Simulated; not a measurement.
**V_I in NaI (Fm-3m): charge-transition levels and formation energies**

Aim: at which Fermi levels does V_I in NaI (Fm-3m) change its charge? The model is a cell of 54 host atoms with 1 I taken out.

Calculated with an electronic-structure code; place-levels on PBEsol runs: charge-transition levels and formation energies with image-charge correction and potential alignment at the atomic sites; PAW set soft_1.

Report form: the programs' logs are mostly left out.

## Step 1: The starting structure

The cell holds 53 atoms: 27 Na and 26 I. Cell: a = 13.582 Å, b = 13.582 Å, c = 13.582 Å, α = 60.0°, β = 60.0°, γ = 60.0°. It derives from NaI (space group Fm-3m). Nearest the centre at fractional (0.500, 0.500, 0.500): Na46 at 3.20 Å, Na50 at 3.20 Å, Na34 at 3.20 Å, Na28 at 3.20 Å, Na44 at 3.20 Å, Na32 at 3.20 Å, I26 at 4.53 Å, I24 at 4.53 Å.

As a file:

```xyz
53
Lattice="0.0000 9.6039 9.6039 9.6039 0.0000 9.6039 9.6039 9.6039 0.0000" Properties=species:S:1:pos:R:3 pbc="T T T"
Na    0.0000    0.0000    0.0000
I     3.2013    3.2013    3.2013
Na    3.2013    3.2013    0.0000
I     6.4026    6.4026    3.2013
Na    6.4026    6.4026    0.0000
I     9.6039    9.6039    3.2013
Na    3.2013    0.0000    3.2013
I     6.4026    3.2013    6.4026
Na    6.4026    3.2013    3.2013
I     9.6039    6.4026    6.4026
Na    9.6039    6.4026    3.2013
I    12.8052    9.6039    6.4026
Na    6.4026    0.0000    6.4026
I     9.6039    3.2013    9.6039
Na    9.6039    3.2013    6.4026
I    12.8052    6.4026    9.6039
Na   12.8052    6.4026    6.4026
I    16.0065    9.6039    9.6039
Na    0.0000    3.2013    3.2013
I     3.2013    6.4026    6.4026
Na    3.2013    6.4026    3.2013
I     6.4026    9.6039    6.4026
Na    6.4026    9.6039    3.2013
I     9.6039   12.8052    6.4026
Na    3.2013    3.2013    6.4026
I     6.4026    6.4026    9.6039
Na    6.4026    6.4026    6.4026
Na    9.6039    9.6039    6.4026
I    12.8052   12.8052    9.6039
Na    6.4026    3.2013    9.6039
I     9.6039    6.4026   12.8052
Na    9.6039    6.4026    9.6039
I    12.8052    9.6039   12.8052
Na   12.8052    9.6039    9.6039
I    16.0065   12.8052   12.8052
Na    0.0000    6.4026    6.4026
I     3.2013    9.6039    9.6039
Na    3.2013    9.6039    6.4026
I     6.4026   12.8052    9.6039
Na    6.4026   12.8052    6.4026
I     9.6039   16.0065    9.6039
Na    3.2013    6.4026    9.6039
I     6.4026    9.6039   12.8052
Na    6.4026    9.6039    9.6039
I     9.6039   12.8052   12.8052
Na    9.6039   12.8052    9.6039
I    12.8052   16.0065   12.8052
Na    6.4026    6.4026   12.8052
I     9.6039    9.6039   16.0065
Na    9.6039    9.6039   12.8052
I    12.8052   12.8052   16.0065
Na   12.8052   12.8052   12.8052
I    16.0065   16.0065   16.0065
```

Screening for the image-charge correction: ε∞ = 3.48, ε0 = 7.34, from a response run on this crystal (DFPT, PBEsol) at that run's own cell.

The cell's shortest repeat is 13.6 Å.

## Step 2: The runs of each charge state

Levels follow from differences of total energies between charge states, each relaxed by itself.

Each atom starts 0.05 Å or so off its site in a random direction: a symmetric start keeps its symmetry, and would miss off-centre moves and Jahn–Teller distortions. Forces are taken at one point at (¼, ¼, ¼). The cell holds 1 electron more than the neutral one, with a uniform background that keeps it neutral on the whole.

The sampling was tested on the host first: at the k-points planned (1x1x1 shifted 0.25 0.25 0.25) its energy lies 0.013 eV an atom from the dense-mesh value, under the bound of 0.02 eV set for this test; that bounds the host's error, not the defect's.

One of the inputs; charge, spin and start change from state to state.

Contents of qm1.relax/input.yaml:

```yaml
crystal:
  lattice:
    - [0.0, 3.20130261, 3.20130261]
    - [3.20130261, 0.0, 3.20130261]
    - [3.20130261, 3.20130261, 0.0]
  atoms:
    - { symbol: Na, position: [0.0, 0.0, 0.0] }
    - { symbol: I, position: [0.5, 0.5, 0.5] }
  supercell: [3, 3, 3]
  defects: [{ vacancy: 27 }]
total_charge: -1
basis:
  ecutwfc: 420
  xc_grid: 2
hamiltonian:
  xc: pbesol
  pseudopotentials: { kind: paw, paw: { folder: soft_1 }, xc_functional: pbe }
kpoints:
  mp_grid: { grid: [1, 1, 1], shift: [0.25, 0.25, 0.25] }
scf:
  occupations: { method: fixed }
  max_iter: 60
output:
  forces: true
  charged_corrections: { epsilon: 3.48, static_epsilon: 7.34 }
relax:
  f_tol: 0.02
  max_steps: 80
  random_displacement: { amplitude: 0.05, seed: 3542 }
checkpoint:
  write: "../qm1.relax.run"
  compress: false
  write_wavefunctions: true
  write_every: 100000
```

Run with:

```console
dft run input.yaml --threads 4 --pin off --max-ram 15073MiB --backend cpu --events-out ev --progress --plain --runs-dir out
```

The relaxed structure is kept and the sampling changed to a 2×2×2 shifted mesh.

The run of this state that the levels use, under PBEsol:

Contents of qm1.point/input.yaml:

```yaml
crystal:
  checkpoint: "../qm1.relax.run"
  host: checkpoint
total_charge: -1
basis:
  ecutwfc: 420
  xc_grid: 2
hamiltonian:
  xc: pbesol
  pseudopotentials: { kind: paw, paw: { folder: soft_1 }, xc_functional: pbe }
kpoints:
  mp_grid: { grid: [2, 2, 2], shift: [0.5, 0.5, 0.5] }
scf:
  occupations: { method: fermi_dirac, width: 0.01 }
  max_iter: 60
output:
  forces: true
  eigenvalues: true
  charged_corrections:
    epsilon: 3.48
    static_epsilon: 7.34
    defect_position: [0.5, 0.5, 0.5]
  eigenstates: { localisation: true }
  populations: true
  band_densities: [{ bands: [v1, v1] }, { bands: [c1, c1] }]
  write_density: true
  write_potential: true
  volumetric_format: npy
checkpoint:
  read: "../qm1.relax.run"
  write: "../qm1.point.run"
  compress: false
  write_wavefunctions: false
  write_every: 100000
```

Relaxations under PBEsol at one point at (¼, ¼, ¼); times on 4 threads of Arm Neoverse V1, shared host:

```tsv
charge	moment (μB)	occupations	outcome	steps	largest displacement against the far atoms (Å)	time
−1	0	fixed	converged	5	0.45	3.1 min
0	1	fixed	converged	3	0.05	4.3 min
+1	0	fixed	converged	4	0.26	2.8 min
```

Single points under PBEsol at a 2×2×2 shifted mesh; times on 4 threads of Arm Neoverse V1, shared host:

```tsv
charge	moment (μB)	occupations	outcome	time
−1	0	fermi-dirac	converged	4.8 min
0	1	fermi-dirac	converged	12 min
+1	0	fermi-dirac	converged	4.5 min
```

Distances (Å) from the ideal centre to the nearest atoms after relaxation with PBEsol:

```tsv
charge	moment (μB)	1.	2.	3.	4.	5.	6.
−1	0	Na 2.75	Na 2.76	Na 2.77	Na 2.77	Na 2.78	Na 2.78
0	1	Na 3.15	Na 3.16	Na 3.16	Na 3.16	Na 3.17	Na 3.17
+1	0	Na 3.46	Na 3.46	Na 3.46	Na 3.46	Na 3.47	Na 3.47
```

## Step 3: Placing the levels, PBEsol

A charged cell interacts with its images and the background, and its potential has another zero than the host's. place-levels removes the first by a point-charge model, screened by the static dielectric constant since the ions have relaxed around the charge, and the second by comparing potentials at atoms far from the defect.

The host is a run of the defect-free crystal in the same cutoffs, grids and k-points, so that basis and sampling errors cancel in part in the differences. The host is run in a cell of 2 atoms on a matching mesh. Its band edges are searched through the zone by a band path, so the gap is smaller than, or equal to, that on the mesh. Chemical potentials are energies per atom of I (solid I2 (Cmce)), run with the same functional and cutoff.

Contents of levels.point.yaml:

```yaml
host:
  run: host.point.run
states: [qm1.point.run, q0_M1.point.run, qp1.point.run]
geometry_from:
  qm1.point.run: qm1.relax.run
  q0_M1.point.run: q0_M1.relax.run
  qp1.point.run: qp1.relax.run
chemical_potentials:
  I:
    energy: -7432.38568
    dataset: "<sha256 of the dataset>"
epsilon: 3.48
static_epsilon: 7.34
vertical:
  - { from: qm1.point.run, to: qm1.point_neutral.run }
  - { from: qp1.point.run, to: qp1.point_neutral.run }
```

Run with:

```console
dft place-levels levels.point.yaml -- --threads 4 --pin off --max-ram 15073MiB
```

Run time: 0.34 s. Hardware: 4 threads of Arm Neoverse V1, shared host.

Under PBEsol the gap is 3.59 eV, (+1/0) 3.12, (0/−1) 3.51 eV.

Levels between the charges placed, in eV above the valence top:

```tsv
	gap (eV)	(+1/0)	(0/−1)
PBEsol	3.59	3.12	3.51
```

Corrections by state:

```tsv
charge	moment (μB)	image terms and alignment (eV)	band filling (eV)	ε used	over the lowest of its charge, as the program ranks them, band filling apart (eV)
+1	0.0	-0.012	-	7.34	0.000
0	1.0	0.000	-	-	0.000
−1	0.0	0.446	-	7.34	0.000
```

The charged structures listed were also run neutral, and place-levels reads from each pair, by the potential or the spins, how wide the charge is by which they differ; that can be the carrier of either run.

```tsv
charge	rms radius (Å)	spread where it is widest against the cell (Å)	wide from (Å)	reading
+1	2.1	1.19	1.92	narrow
−1	1.8	1.01	1.92	narrow
```

The neutral runs of these pairs need not share the spin of the lowest neutral state, and very wide values only mean spread over the cell.

From the program's caveats on the states, each cut to its opening words:

- charge +1, 0 (1 μB), −1: its alignment with the host at atomic sites is doubtful: the cell is too small to show whether the defect's potential has decayed: take a larger one

Chemical potentials of the elements' reference phases, run alike. Formation energies (elemental references), with the Fermi level at the valence top and at the conduction bottom (gap 3.59 eV):

```tsv
charge	at valence top (eV)	at conduction bottom (eV)	correction included (eV)
+1	0.20	3.80	-0.01
0	3.32	3.32	0.00
−1	6.83	3.24	0.45
```

Fermi level (eV), lowest formation energy (eV) and a bar:
```
     0.00       0.20 
     0.33       0.53 ###
     0.65       0.85 ######
     0.98       1.18 #########
     1.31       1.51 #############
     1.63       1.83 ################
     1.96       2.16 ###################
     2.29       2.49 ######################
     2.62       2.82 #########################
     2.94       3.14 ############################
     3.27       3.32 ##############################
     3.59       3.24 #############################
```

## Step 4: The same at the relaxations' own k-points

The relaxations' own energies give the levels at their sampling, for comparison.

Contents of levels.relax_mesh.yaml:

```yaml
host:
  run: host.relax.run
states: [qm1.relax.run, q0_M1.relax.run, qp1.relax.run]
chemical_potentials:
  I:
    energy: -7432.38568
    dataset: "<sha256 of the dataset>"
```

Run with:

```console
dft place-levels levels.relax_mesh.yaml -- --threads 4 --pin off --max-ram 15073MiB
```

It took 0.12 s on 4 threads.

Levels between neighbouring charges, in eV above the valence top:

```tsv
	gap (eV)	(+1/0)	(0/−1)
one point at (¼, ¼, ¼)	3.59	2.98	3.36
a 2×2×2 shifted mesh	3.59	3.12	3.51
```

Going from one point at (¼, ¼, ¼) to a 2×2×2 shifted mesh moves the levels that carry no band-filling term by up to 0.15 eV and formation energies against the elements by up to 0.35 eV.

## Step 5: Placing the levels, r2SCAN

r2SCAN on the same structure is run to see how far the result rests on the functional, though not on the errors that semilocal functionals share; the sampling changes too, to one point at (¼, ¼, ¼), so differences hold both changes.

Contents of qm1.r2scan/input.yaml:

```yaml
crystal:
  checkpoint: "../qm1.relax.run"
  host: checkpoint
total_charge: -1
basis:
  ecutwfc: 500
  xc_grid: 2
hamiltonian:
  xc: r2scan
  pseudopotentials: { kind: paw, paw: { folder: soft_1 } }
kpoints:
  mp_grid: { grid: [1, 1, 1], shift: [0.25, 0.25, 0.25] }
scf:
  occupations: { method: fermi_dirac, width: 0.01 }
  max_iter: 60
output:
  forces: true
  eigenvalues: true
  charged_corrections:
    epsilon: 3.48
    static_epsilon: 7.34
    defect_position: [0.5, 0.5, 0.5]
  eigenstates: { localisation: true }
  populations: true
  band_densities: [{ bands: [v1, v1] }, { bands: [c1, c1] }]
  write_density: true
  write_potential: true
  volumetric_format: npy
  elf: true
checkpoint:
  write: "../qm1.r2scan.run"
  compress: false
  write_wavefunctions: false
  write_every: 100000
```

Wall time 2.1 min (4 threads); peak memory 4.9 GiB.

Contents of levels.r2scan.yaml:

```yaml
host:
  run: host.r2scan.run
  levels_from: { run: edges.r2scan.run }
states: [qm1.r2scan.run, q0_M1.r2scan.run, qp1.r2scan.run]
geometry_from:
  qm1.r2scan.run: qm1.relax.run
  q0_M1.r2scan.run: q0_M1.relax.run
  qp1.r2scan.run: qp1.relax.run
chemical_potentials:
  I:
    energy: -7528.116164
    dataset: "<sha256 of the dataset>"
```

Run with:

```console
dft place-levels levels.r2scan.yaml -- --threads 4 --pin off --max-ram 15073MiB
```

The job ended after 0.23 s (4 threads).

Under r2SCAN the gap is 4.53 eV, (+1/0) 3.35, (0/−1) 3.93 eV.

## Step 6: Cost and result

Levels between neighbouring charges, in eV above each run's own valence top:

```tsv
	gap (eV)	(+1/0)	(0/−1)	CPU time a state at this stage (restarts are quicker than cold starts)
PBEsol, 2×2×2 shifted mesh	3.59	3.12	3.51	26 min
r2SCAN on PBEsol structures, (¼, ¼, ¼)	4.53	3.35	3.93	13 min
```

## Step 7: What came out

| Item | Value |
| --- | --- |
| gap of the host | 3.59 eV (PBEsol) |
| level (plus 1/0) | 3.12 eV above the valence top |
| level (0/minus 1) | 3.51 eV above the valence top |
| lowest of the charges placed, just above the valence top (0.02 eV) | +1 |
| lowest of the charges placed, just below the conduction bottom (0.02 eV) | −1 |
| lowest formation energy at mid-gap of the charges run, elemental references | 2.00 eV |

**Reading.** Of the charges placed (−1, 0 and +1), the lowest changes at 3.12 eV (+1/0) and 3.51 eV (0/−1) above the valence top, in a gap of 3.59 eV. (0/−1) lies nearer to a band edge than the share of the finite-size correction in it (0.45 eV), and that correction holds for a localised charge alone. (0/−1) lies 0.08 eV from a band edge, less than the doubt on such levels. Charges above +1 and below −1 were not placed, so these runs say nothing of levels that involve them. States placed: +1 at 0 μB; 0 at 1 μB; −1 at 0 μB. Other spin states or structures, where not listed, weren't placed. Going from one point at (¼, ¼, ¼) to a 2×2×2 shifted mesh moves the levels that carry no band-filling term by up to 0.15 eV and formation energies against the elements by up to 0.35 eV. The program doubts the alignment of potentials for at least one state, a sign that the cell is small. What this leaves open: PBEsol makes the gap too small and tends to spread out bound carriers; spin–orbit coupling, which can matter with heavy atoms, is left out.

[Logs are printed without paths, hosts, clocks, repeated set-up lines and the standing remarks that a program may print on its own settings, such as how far it seeks lower states.]

[Hosts, paths, dates, database ids (printed as entryN), source tags and the programs' standing remarks are cut or masked in the printed files.]

[Where a table of states has a column of steps, it counts the stored structures, which are thinned; the runs took as many ionic steps or more.]

[A defect's name tells the site on which it was built; relaxed atoms can leave that site.]

[For some hosts the program warned that the k-mesh of the response run may be too coarse for force constants and the static dielectric constant; such warnings are not shown here.]
